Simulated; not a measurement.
## How Bi2Pd (Urvantsevite, I4/mmm) expands on warming

Wanted: α(T), C_P(T) and B(T) of Bi2Pd (Urvantsevite) in the quasi-harmonic approximation.

Calculated with an electronic-structure code; DFT PBEsol, scalar-relativistic, plane waves, PAW; PAW set soft_1, in the first sound run; inputs show where later runs differ.

### Step 1. Starting point

Symmetry: I4/mmm, No. 139, tetragonal system. The conventional cell has a = 3.362 Å, b = 3.362 Å, c = 12.983 Å, α = 90.00°, β = 90.00°, γ = 90.00°. Nearest to Bi lie 4 Pd at 2.97 Å. Pd has 8 Bi at 2.97 Å nearest. Farther neighbours are not listed.

### Step 2. Probe on a coarse mesh

A cheap single point shows whether the cell is a metal or an insulator and how far it is from rest; that sets the k-mesh and the occupations of what follows.

Contents of input.yaml:

```yaml
crystal:
  lattice:
    - [-1.681, 1.681, 6.4915]
    - [1.681, -1.681, 6.4915]
    - [1.681, 1.681, -6.4915]
  atoms:
    - { symbol: Bi, position: [0.363, 0.363, 0.0] }
    - { symbol: Bi, position: [0.637, 0.637, 0.0] }
    - { symbol: Pd, position: [0.0, 0.0, 0.0] }
kpoints:
  mp_grid: { grid: [8, 8, 8] }
hamiltonian:
  xc: pbesol
  pseudopotentials: { kind: paw, paw: { folder: soft_1 }, xc_functional: pbe }
scf:
  occupations: { method: gaussian, width: 0.1 }
  lower_state_search: "off"
output:
  forces: true
  stress: true
  eigenvalues: true
```

The run is started by

```console
> dft run input.yaml --threads 18 --pin off --max-ram 92160MiB --backend cuda --events-out ev --progress --plain --runs-dir out --max-vram 78GiB
```

Numbers of over 12 decimals in the logs are rounded to 6 here.

The log of the run:

```text
basis.fft_grid_basis auto: the FFT boxes are laid along the combinations [[1, 0, 1], [0, 1, 1], [0, 0, 1]] of the cell's own vectors, 3.362, 3.362 and 6.913 Å long. The dense box has 24×24×48 points. Along the cell's own vectors, as sized, it would have 48×48×48, 4.00 times as many. Of the 16 symmetry operations that the crystal satisfies within crystal.symmetry.tolerance (time reversal apart; of a slab, those that k [...]
Engine: dft, aarch64-unknown-linux-gnu
Pseudopotentials: kind: paw
Pseudopotential: Bi, paw, valence charge 15, recommended cutoff 420 eV (normal), soft_1/Bi.paw
Pseudopotential: Pd, paw, valence charge 18, recommended cutoff 420 eV (normal), soft_1/Pd.paw
Functional definition: PBEsol
  exchange = pbesol_x
  correlation = pbesol_c
device memory: the entry about to start is reckoned to put 2.2 GiB on a device that reports 121.8 GiB free (of which the cap on the GPU budget leaves the run 78.0 GiB)
GPU FFT provider: cuFFT
GPU libraries: cuBLAS 13.8.1, cuFFT 12.4.0, cuSOLVER 12.3.2
GPU matrix products: emulated (plane waves: as basis.precision tells), large ones in fixed point in workspaces of 1.00 GiB
Crystal: 3 atoms, lattice volume = 73.374 Å³
Basis set: ecut = 420 eV, 1425 PW (Γ), FFT grids on a1+a3, a2+a3, a3, exchange–correlation on 48×48×96 points (8 copies of the dense FFT grid, shifted against one another)
Bands: 29, of which v1, the nominal top of the filled ones, is band 24 counted from 1 (23 counted from 0)
Symmetry: 16 space group operations
Space group: I4/mmm (ITA 139), of the structure as read, at distance tolerance 4.2e-5 Å
k-points: 59 of 512
Non-local potential: Bi, projectors of the file, l = 0: 2, l = 1: 2, l = 2: 2, l = 3: 1
Non-local potential: Pd, projectors of the file, l = 0: 2, l = 1: 2, l = 2: 2, l = 3: 1
PAW form: soft (Blöchl's): semilocal exchange-correlation on the pseudo side does not see the compensation charge
PAW frozen core: Bi, regenerated for the run's functional, and the local potential with it (the file was generated under x = pbe(κ = 0.804, μ = 0.219515), c = pbe(β = 0.066725))
PAW frozen core: Pd, regenerated for the run's functional, and the local potential with it (the file was generated under x = pbe(κ = 0.804, μ = 0.219515), c = pbe(β = 0.066725))
PAW one-centre angular grid: Bi, 590 points (default); XC on 64 Gauss nodes
PAW one-centre angular grid: Pd, 590 points (default); XC on 64 Gauss nodes
Initial density: superposition of atomic densities (chi_scale 0.1, normalization cell, long waves kept (reshape's long-wave potential 0.04 eV rms))
Initial wavefunctions: pseudopotential atomic-orbital guess
GPU buffer pool allocated for 27648 grid points (all kernels)
GPU transforms: local potential and band sums: pruned to the plane-wave sphere, on 24×24×48
Functional: x = pbesol(κ = 0.804, μ = 0.123457), c = pbesol(β = 0.046)
SCF iter   1: F=—  HF=-31400.749309 eV  |F-HF|=—  |Δ(HF+E_count)|=         —  Δρ=1.80e-1  dr2=4.60e1  ethr=3.10e-3  ⟨swp⟩=6.2  Hψ=6910  notcnv=0
preconditioner: auto → Kerker (q_TF=auto, 2.542 Å⁻¹)  [metal: Δε(μ)=0.014 eV  Ē_g=17.332 eV  σ=0.100 eV  W_gap=0.08  n_scr=20 (ndim 8)  ℏωp=27.4 eV  f_vac=0.000  D(μ)=3.99/eV (n_scr^D=42)]
SCF iter   2: F=—  HF=-31397.665198 eV  |F-HF|=—  |Δ(HF+E_count)|=    3.08e0  Δρ=8.55e-2  dr2=1.19e1  ethr=3.10e-3  ⟨swp⟩=2.3  Hψ=3856  notcnv=0
SCF iter   3: F=—  HF=-31396.510876 eV  |F-HF|=—  |Δ(HF+E_count)|=    1.15e0  Δρ=2.24e-2  dr2=1.15e0  ethr=3.10e-3  ⟨swp⟩=2.4  Hψ=2864  notcnv=0
SCF iter   4: F=—  HF=-31396.356993 eV  |F-HF|=—  |Δ(HF+E_count)|=   1.54e-1  Δρ=5.56e-3  dr2=9.43e-2  ethr=2.40e-3  ⟨swp⟩=2.0  Hψ=2384  notcnv=0
SCF iter   5: F=—  HF=-31396.341986 eV  |F-HF|=—  |Δ(HF+E_count)|=   1.50e-2  Δρ=1.49e-3  dr2=7.94e-3  ethr=1.97e-4  ⟨swp⟩=1.9  Hψ=1836  notcnv=0
SCF iter   6: F=—  HF=-31396.340536 eV  |F-HF|=—  |Δ(HF+E_count)|=   1.45e-3  Δρ=4.23e-4  dr2=3.78e-4  ethr=1.65e-5  ⟨swp⟩=1.7  Hψ=2108  notcnv=0
SCF iter   7: F=—  HF=-31396.340418 eV  |F-HF|=—  |Δ(HF+E_count)|=   1.18e-4  Δρ=1.76e-4  dr2=7.61e-5  ethr=7.88e-7  ⟨swp⟩=2.2  Hψ=2299  notcnv=0
SCF iter   8: F=—  HF=-31396.340673 eV  |F-HF|=—  |Δ(HF+E_count)|=   2.55e-4  Δρ=4.88e-5  dr2=4.89e-6  ethr=1.58e-7  ⟨swp⟩=1.9  Hψ=1848  notcnv=0
SCF iter   9: F=-31396.340672 eV  HF=-31396.340672 eV  |F-HF|=2.03e-8  |Δ(HF+E_count)|=   8.65e-7  Δρ=1.18e-5  dr2=8.24e-8  ethr=2.08e-10  ⟨swp⟩=5.0  Hψ=10794  notcnv=0
SCF 1 converged in 9 iterations: F = -31396.340672 eV  dr2 = 8.24e-8
  greatest PAW one-centre occupation: 0.999 electrons in one spin orbital (limit 2), on the Pd atom at site 2 (counted from 0), in its partial waves of l = 0
SCF converged after 9 iterations
Free energy (F): -31396.340672 eV
Harris-Foulkes:  -31396.340672 eV  (|F-HF|=2.03e-8)
Internal energy: -31396.335938 eV  (E = F + TS)
E sigma→0 (E₀):  -31396.338305 eV
Entropy (-TS):   -0.004734 eV (-1.578 meV/atom)
Fermi energy:    14.229178 eV
--- Per-component energies (eV) ---
  E_band       = -343.748500
  E_kinetic    = 958.670698
  E_local      = -5158.605681  (includes V_loc(G=0)·N_el)
  E_nonlocal   = 1194.610894
  E_hartree    = 2059.092207
  E_xc         = -439.835161
  E_vxc        = -438.281920  (∫ρ·V_xc dr)
  E_paw        = -24764.396409  (= ΣΔE_a)
  E_vpaw       = -1018.338273  (= ΣTr[D̂ρ^β])
  E_aug_tail   = 0.000649  (compensation charges beyond the density's cutoff)
  E_ewald      = -5246.355248
  E_core_change = 0.482114  (= ΣΔE_core)
  E_smearing   = -0.004734  (= −TS)
  E_closure    = 0.000000  (closes the sum)
  Σ components = -31396.340672   (vs F -31396.340672, Δ=0.00e0)
--- Forces (eV/Å), atoms counted from 1 ---
  atom   1  Bi     0.00000000     0.00000000     0.19246577
  atom   2  Bi     0.00000000     0.00000000    -0.19246577
  atom   3  Pd     0.00000000    -0.00000000     0.00000000
  max |Σ_I F_I| component: 5.55e-17 eV/Å
--- Stress (GPa, compression-positive) ---
       -1.130311       0.000000       0.000000
        0.000000      -1.130311      -0.000000
        0.000000      -0.000000      -1.026394
  P = ⅓ Tr σ = -1.0957 GPa (-10.957 kbar)
--- Band table (eV; the first three rows and the last of 59) ---
  k-point 0: bands = [... 20 lower, 11.4451, 11.6861, 15.9092, 16.7235, 16.7235, 17.3846, 17.3846, 18.7953, ... 1 higher]
  k-point 1: bands = [... 20 lower, 11.3996, 11.4553, 14.4646, 14.8799, 15.6472, 15.9004, 17.3676, 20.9036, ... 1 higher]
  k-point 2: bands = [... 20 lower, 11.3394, 11.4235, 12.7455, 13.6709, 13.8957, 14.2895, 17.4171, 19.9690, ... 1 higher]
  k-point 58: bands = [... 20 lower, 11.4247, 11.6862, 12.5653, 15.7783, 15.7783, 18.9321, 18.9321, 20.2256, ... 1 higher]
```

The job ended after 1.1 s (1 × NVIDIA GB200 with 18 threads of Arm Neoverse V2, shared host; peak memory 1.1 GiB).

Numbers from this step:

* pressure: -1.096 GPa
* volume per atom: 24.46 Å³/atom
* gap on the k-mesh: 0 eV

Force by atom:

```tsv
atom	x (eV/Å)	y (eV/Å)	z (eV/Å)	size
Bi1	0.000	0.000	0.192	0.192
Bi2	0.000	0.000	-0.192	0.192
Pd3	0.000	0.000	0.000	0.000
```

The start is under -1.1 GPa at this level and looks like a metal on this mesh.

### Step 3. Finding the static equilibrium

The vibrations must be taken about the equilibrium of this functional, not about the starting cell, so the structure is relaxed.

input.yaml, as its differences from that of step 2:

```diff
@@ -10,3 +10,3 @@
 kpoints:
-  mp_grid: { grid: [8, 8, 8] }
+  mp_grid: { grid: [18, 18, 18] }
 hamiltonian:
@@ -21 +21,6 @@
   eigenvalues: true
+relax:
+  adjacent_minimum: "off"
+  f_tol: 0.005
+  max_steps: 80
+  cell: { stress_tol: 0.05 }
```

The log of the run:

```text
[...]
Crystal: 3 atoms, lattice volume = 73.374 Å³
Basis set: ecut = 420 eV, 1425 PW (Γ), FFT grids on a1+a3, a2+a3, a3, exchange–correlation on 48×48×96 points (8 copies of the dense FFT grid, shifted against one another)
Bands: 29, of which v1, the nominal top of the filled ones, is band 24 counted from 1 (23 counted from 0)
Symmetry: 16 space group operations
[...]
k-points: 480 of 5832
[...]
SCF iter   1: F=—  HF=-31400.743311 eV  |F-HF|=—  |Δ(HF+E_count)|=         —  Δρ=1.80e-1  dr2=4.62e1  ethr=3.10e-3  ⟨swp⟩=6.2  Hψ=56543  notcnv=0
[...]
SCF iter   2: F=—  HF=-31397.733000 eV  |F-HF|=—  |Δ(HF+E_count)|=    3.01e0  Δρ=8.78e-2  dr2=1.25e1  ethr=3.10e-3  ⟨swp⟩=2.2  Hψ=31278  notcnv=0
[...]
SCF iter   9: F=-31396.342345 eV  HF=-31396.342345 eV  |F-HF|=1.79e-8  |Δ(HF+E_count)|=   6.68e-7  Δρ=1.14e-5  dr2=7.29e-8  ethr=2.08e-10  ⟨swp⟩=4.9  Hψ=86458  notcnv=0
SCF 1 converged in 9 iterations: F = -31396.342345 eV  dr2 = 7.29e-8
[...]
relax step   1: F+E_penalty+E_count = -31396.34234477 eV  Δ(F+E_penalty+E_count) = +0.000e0 eV  max|allowed force component| = 1.103e-1 eV/Å  Δτ_max = 0.0000 Å  P = -1.289 GPa  Ω = 73.374 Å³  (9 SCF iters, dr2 threshold 1.00e-7 eV, accepted)
[...]
Crystal: 3 atoms, lattice volume = 71.199 Å³
Basis set: ecut = 420 eV, 1409 PW (Γ), FFT grids on a1+a3, a2+a3, a3, exchange–correlation on 48×48×96 points (8 copies of the dense FFT grid, shifted against one another)
[...]
iter 1 solved again at ethr=6.17e-5 eV; its pass at ethr=3.10e-3 eV (dr2=2.96e-2 eV) is discarded
[...]
SCF 2 converged in 6 iterations: F = -31396.342845 eV  dr2 = 2.23e-7
relax step   2: F+E_penalty+E_count = -31396.34284461 eV  Δ(F+E_penalty+E_count) = -4.998e-4 eV  max|allowed force component| = 1.077e-1 eV/Å  Δτ_max = 0.0033 Å  P = +1.489 GPa  Ω = 71.199 Å³  energy of the carried Pulay correction = +2.457e-4 eV  (6 SCF iters, dr2 threshold 3.00e-7 eV, accepted)
[...]
SCF 3 converged in 6 iterations: F = -31396.347934 eV  dr2 = 6.19e-8
relax step   3: F+E_penalty+E_count = -31396.34793403 eV  Δ(F+E_penalty+E_count) = -5.089e-3 eV  max|allowed force component| = 1.076e-3 eV/Å  Δτ_max = 0.0016 Å  P = -0.006 GPa  Ω = 72.307 Å³  energy of the carried Pulay correction = +1.196e-4 eV  (6 SCF iters, dr2 threshold 3.00e-7 eV, accepted)
[...]
relax step   4: F+E_penalty+E_count = -31396.34803553 eV  Δ(F+E_penalty+E_count) = -1.015e-4 eV  max|allowed force component| = 1.992e-3 eV/Å  Δτ_max = 0.0009 Å  P = +0.001 GPa  Ω = 72.272 Å³  energy of the carried Pulay correction = +1.235e-4 eV  (5 SCF iters, dr2 threshold 4.29e-8 eV, accepted)
[...]
relax step   5: F+E_penalty+E_count = -31396.34807130 eV  Δ(F+E_penalty+E_count) = -3.577e-5 eV  max|allowed force component| = 1.383e-3 eV/Å  Δτ_max = 0.0000 Å  P = +0.001 GPa  Ω = 72.264 Å³  energy of the carried Pulay correction = +1.245e-4 eV  (5 SCF iters, dr2 threshold 1.04e-8 eV, accepted)
[...]
SCF iter   3: F=—  HF=-31396.347939 eV  |F-HF|=—  |Δ(HF+E_count)|=   1.24e-8  Δρ=3.60e-6  dr2=3.32e-9  ethr=4.02e-11  ⟨swp⟩=2.3  Hψ=16869  notcnv=0
[...]
SCF iter   6: F=-31396.347939 eV  HF=-31396.347939 eV  |F-HF|=1.46e-11  |Δ(HF+E_count)|=  1.09e-11  Δρ=8.34e-8  dr2=1.20e-11  ethr=1.00e-12  ⟨swp⟩=5.4  Hψ=62064  notcnv=0
SCF 6 converged in 6 iterations: F = -31396.347939 eV  dr2 = 1.20e-11
relax step   6: F+E_penalty+E_count = -31396.34793899 eV  Δ(F+E_penalty+E_count) = +1.323e-4 eV  max|allowed force component| = 1.420e-3 eV/Å  Δτ_max = 0.0000 Å  P = +0.002 GPa  Ω = 72.264 Å³  stress off target by 5.06e-3 GPa  SCF on the basis re-selected at this cell (its energy is not comparable with the rows above)  (6 SCF iters)
basis re-selected at this cell: Δ(F+E_penalty+E_count) = +1.323e-4 eV, ΔP = +0.001 GPa vs the last step (what re-selecting the basis moved, of the pressure what is left beyond the Pulay correction that the steps carried, after the strain that the cell walked since its last selection, with what the two solves' SCF thresholds leave and, on support functions, any second-order correction that the steps lacked; it is no m [...]
SCF converged after 6 iterations
Free energy (F): -31396.347939 eV
[...]
Internal energy: -31396.341748 eV  (E = F + TS)
E sigma→0 (E₀):  -31396.344844 eV
Entropy (-TS):   -0.006191 eV (-2.064 meV/atom)
Fermi energy:    14.552494 eV
[...]
--- Forces (eV/Å), atoms counted from 1 ---
  atom   1  Bi     0.00000000     0.00000000    -0.00141994
  atom   2  Bi     0.00000000     0.00000000     0.00141994
  atom   3  Pd     0.00000000     0.00000000     0.00000000
  max |Σ_I F_I| component: 3.47e-18 eV/Å
--- Stress (GPa, compression-positive) ---
        0.000193       0.000000      -0.000000
        0.000000       0.000193      -0.000000
        0.000000       0.000000       0.005062
  P = ⅓ Tr σ = 0.0018 GPa (0.018 kbar)
--- Band table (eV; the first three rows and the last of 480) ---
  k-point 0: bands = [... 20 lower, 11.7221, 11.9074, 16.3959, 16.9599, 16.9599, 17.6624, 17.6624, 19.2306, ... 1 higher]
  k-point 1: bands = [... 20 lower, 11.7241, 11.8503, 15.9560, 16.3261, 16.7107, 17.2356, 17.6732, 19.9833, ... 1 higher]
  k-point 2: bands = [... 20 lower, 11.6749, 11.7273, 15.0073, 15.3603, 16.0901, 16.3938, 17.8099, 21.1870, ... 1 higher]
  k-point 479: bands = [... 20 lower, 11.7802, 11.9075, 12.9156, 15.9744, 15.9744, 19.3000, 19.3000, 20.4836, ... 1 higher]
--- Relaxed structure (5 steps of the walk, 5 accepted, 1 SCFs on fresh bases) ---
  F+E_penalty+E_count = -31396.34793899 eV   max|allowed force component| = 1.420e-3 eV/Å   (the final SCF, on the basis selected at the relaxed cell)
  cell:  # Å, volume = 72.2639 Å³
    - [-1.680145, 1.680145, 6.399824]
    - [1.680145, -1.680145, 6.399824]
    - [1.680145, 1.680145, -6.399824]
  atoms:
    - { symbol: Bi, position: [0.363061, 0.363061, 0] }
    - { symbol: Bi, position: [0.636939, 0.636939, 0] }
    - { symbol: Pd, position: [0, 0, 0] }
```

Wall time 11 s (1 × NVIDIA GB200 with 18 threads); peak memory 1.2 GiB; 80 s of CPU time.

Step by step:

```tsv
step	energy less that of the first step (eV)	largest force component (eV/Å)	pressure (GPa)	volume (Å³)
1	0.0000	0.1103	-1.29	73.37
2	-0.0005	0.1077	1.49	71.20
3	-0.0056	0.0011	-0.01	72.31
4	-0.0057	0.0020	0.00	72.27
5	-0.0057	0.0014	0.00	72.26
6*	-0.0056	0.0014	0.00	72.26
```

Relaxation steps marked * repeat the geometry before them on a plane-wave basis chosen anew for their cell, so energy and pressure can jump there.

The run keeps the 16 symmetry operations that it works with, so distortions that break them were not tested.

```tsv
conventional cell, symmetrised	before	after	change
a (Å)	3.362	3.360	-0.1 %
b (Å)	3.362	3.360	-0.1 %
c (Å)	12.983	12.800	-1.4 %
volume (Å³/atom)	24.46	24.09	-1.5 %
```

The relaxed structure:

```
Bi Pd
1.0
    -1.68015    1.68015    6.39982
     1.68015   -1.68015    6.39982
     1.68015    1.68015   -6.39982
Bi Pd
2 1
Direct
  0.36306 0.36306 0.00000
  0.63694 0.63694 0.00000
  0.00000 0.00000 0.00000
```

Numbers from this step:

```
pressure        : 0.001816 GPa
volume per atom : 24.09 Å³/atom
```

The relaxation ends with a largest force component of 0.0014 eV/Å and a pressure of 0.00 GPa.

### Step 4. Relaxing to small residual forces and stress

The relaxation is repeated with tighter thresholds on force and stress, since phonons are sensitive to what is left; a change of mesh or smearing in the input moves the cell too.

input.yaml, the sections that differ from step 3:

```yaml
crystal:
  lattice:
    - [-1.6801452152, 1.6801452152, 6.3998235988]
    - [1.6801452152, -1.6801452152, 6.3998235988]
    - [1.6801452152, 1.6801452152, -6.3998235988]
  atoms:
    - { symbol: Bi, position: [0.3630609966, 0.3630609966, 0.0] }
    - { symbol: Bi, position: [0.6369390034, 0.6369390034, 0.0] }
    - { symbol: Pd, position: [0.0, 0.0, 0.0] }
kpoints:
  mp_grid: { grid: [20, 20, 20] }
scf:
  occupations: { method: methfessel_paxton, width: 0.2 }
  lower_state_search: "off"
relax:
  adjacent_minimum: "off"
  f_tol: 0.001
  max_steps: 60
  cell: { stress_tol: 0.01 }
# hamiltonian, output: as in step 3
```

The log of the run:

```text
[...]
Crystal: 3 atoms, lattice volume = 72.264 Å³
Basis set: ecut = 420 eV, 1417 PW (Γ), FFT grids on a1+a3, a2+a3, a3, exchange–correlation on 48×48×96 points (8 copies of the dense FFT grid, shifted against one another)
Bands: 29, of which v1, the nominal top of the filled ones, is band 24 counted from 1 (23 counted from 0)
Symmetry: 16 space group operations
[...]
--- Relaxed structure (5 steps of the walk, 4 accepted, 1 SCFs on fresh bases) ---
[...]
cell:  # Å, volume = 72.3162 Å³
    - [-1.681237, 1.681237, 6.396138]
    - [1.681237, -1.681237, 6.396138]
    - [1.681237, 1.681237, -6.396138]
  atoms:
    - { symbol: Bi, position: [0.363157, 0.363157, 0] }
    - { symbol: Bi, position: [0.636843, 0.636843, 0] }
    - { symbol: Pd, position: [0, 0, 0] }
[key lines of the parts left out:]
SCF converged after 6 iterations
Free energy (F): -31396.344238 eV
Fermi energy:    14.524982 eV
P = ⅓ Tr σ = 0.0007 GPa (0.007 kbar)
```

Elapsed: 16 s, on 1 × NVIDIA GB200 with 18 threads; peak memory 1.3 GiB.

The steps of the relaxation:

```tsv
step	energy less that of the first step (eV)	largest force component (eV/Å)	pressure (GPa)	volume (Å³)
1	0.0000	0.0062	0.04	72.26
2	0.0000	0.0083	-0.05	72.41
3	0.0000	0.0006	0.00	72.32
4	0.0000	0.0019	0.02	72.31
5	0.0000	0.0001	0.00	72.32
6*	0.0000	0.0001	0.00	72.32
```

Relaxation steps marked * repeat the geometry before them on a plane-wave basis chosen anew for their cell, so energy and pressure can jump there. Relaxation step 2 was tried and not accepted.

Forces are held to the 16 operations that the run works with; a distortion that breaks them can't arise in this run.

```tsv
conventional cell, symmetrised	before	after	change
a (Å)	3.360	3.362	+0.1 %
b (Å)	3.360	3.362	+0.1 %
c (Å)	12.800	12.792	-0.1 %
volume (Å³/atom)	24.09	24.11	+0.1 %
```

Final coordinates:

```xyz
3
Lattice="-1.6812 1.6812 6.3961 1.6812 -1.6812 6.3961 1.6812 1.6812 -6.3961" Properties=species:S:1:pos:R:3 pbc="T T T"
Bi    0.0000    0.0000    4.6456
Bi    0.0000    0.0000    8.1467
Pd    0.0000    0.0000    0.0000
```

Numbers from this step:

* pressure: 6.55e-4 GPa
* volume per atom: 24.11 Å³/atom

The residual pressure is 6.5e-4 GPa, small enough for phonons.

[end of part 1 of 3]

[Logs are printed without paths, hosts, clocks, repeated set-up lines and the standing remarks that a program may print on its own settings, such as how far it seeks lower states.]

[Hosts, paths, dates, database ids (printed as entryN), source tags and the programs' standing remarks are cut or masked in the printed files.]

[A step with changed settings may run another functional than the one named; its input shows which.]
